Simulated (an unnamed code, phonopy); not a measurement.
# NaI: free energy at 0 K against volume, fitted and tested on a withheld row

System: NaI, 1 Na and 1 I in the cell, space group Fm-3m. From the study “Grüneisen parameters and expansion of NaI (Fm-3m)”.

Method: DFT LDA, scalar-relativistic, plane waves, PAW (unnamed code). Settings shared by all rows: cutoff 420 eV.

Results; the value marked ? is withheld:

| volume (Å³/atom) | free energy at 0 K (meV/atom) |
| --- | --- |
| 29.741 | 3.24 |
| 30.201 | 1.26 |
| 30.66 | 0.27 |
| 31.12 | ? |
| 31.58 | 0.93 |
| 32.194 | 3.12 |

**Question.** Choose a law, fit it, and give the withheld free energy at 0 K (volume = 31.12 Å³/atom).

**Law.** Energy against volume follows the Birch–Murnaghan form, which is a polynomial in the Eulerian strain: second order (which fixes B′ at 4), a parabola in t = (V/31.12)^(−2/3) − 1. In symbols, E = c0 + c1 t + c2 t², with free energy at 0 K in meV/atom.

**Fit.** Least squares on 5 rows gives c0 = 0.17748, c1 = -34.14 and c2 = 4362.97.

| volume (Å³/atom) | t | computed | fit | computed − fit |
| --- | --- | --- | --- | --- |
| 29.741 | 0.030677 | 3.24 | 3.236 | 0.004 |
| 30.201 | 0.020185 | 1.26 | 1.266 | -0.006 |
| 30.66 | 0.0099773 | 0.27 | 0.271 | -0.001 |
| 31.58 | -0.0097345 | 0.93 | 0.923 | 0.007 |
| 32.194 | -0.022366 | 3.12 | 3.124 | -0.004 |

The slope vanishes at t = 0.003912, so the minimum lies at V = 31.12 × (1 + t)^(−3/2) = 30.94 Å³/atom. There B = V d²E/dV² = (4/9)(1 + t)² (d²E/dt²) / V = 20.2 GPa.

**Prediction.** At volume = 31.12 Å³/atom, t = 0, so the law predicts 0.177 meV/atom. The computed value is 0.19 meV/atom, 0.013 above the prediction. The row lies between fitted rows, so this is an interpolation. The miss is 2.7 times the rms residual of the fit, 0.005.

Measured cost of this study's runs, whether or not they are used above (unnamed code, LDA, NaI, 2 atoms, cutoff 420 eV), all on 4 threads of Arm Neoverse V2, shared host:

| run | k-mesh | q-mesh | runs | wall time |
| --- | --- | --- | --- | --- |
| SCF | 6×6×6 | – | 1 | 0.38 s |
| cell relaxation | 6×6×6 | – | 2 | 0.77 to 1.7 s each |
| cell relaxation | 8×8×8 | – | 1 | 1.9 s |
| DFPT phonons | 8×8×8 | 4×4×4 | 6 | 88 s to 1.7 min each |
| SCF | 8×8×8 | – | 5 | 0.47 to 0.65 s each |

[Hosts, paths, dates, database ids (printed as entryN), source tags and the programs' standing remarks are cut or masked in the printed files.]

[A step with changed settings may run another functional than the one named; its input shows which.]
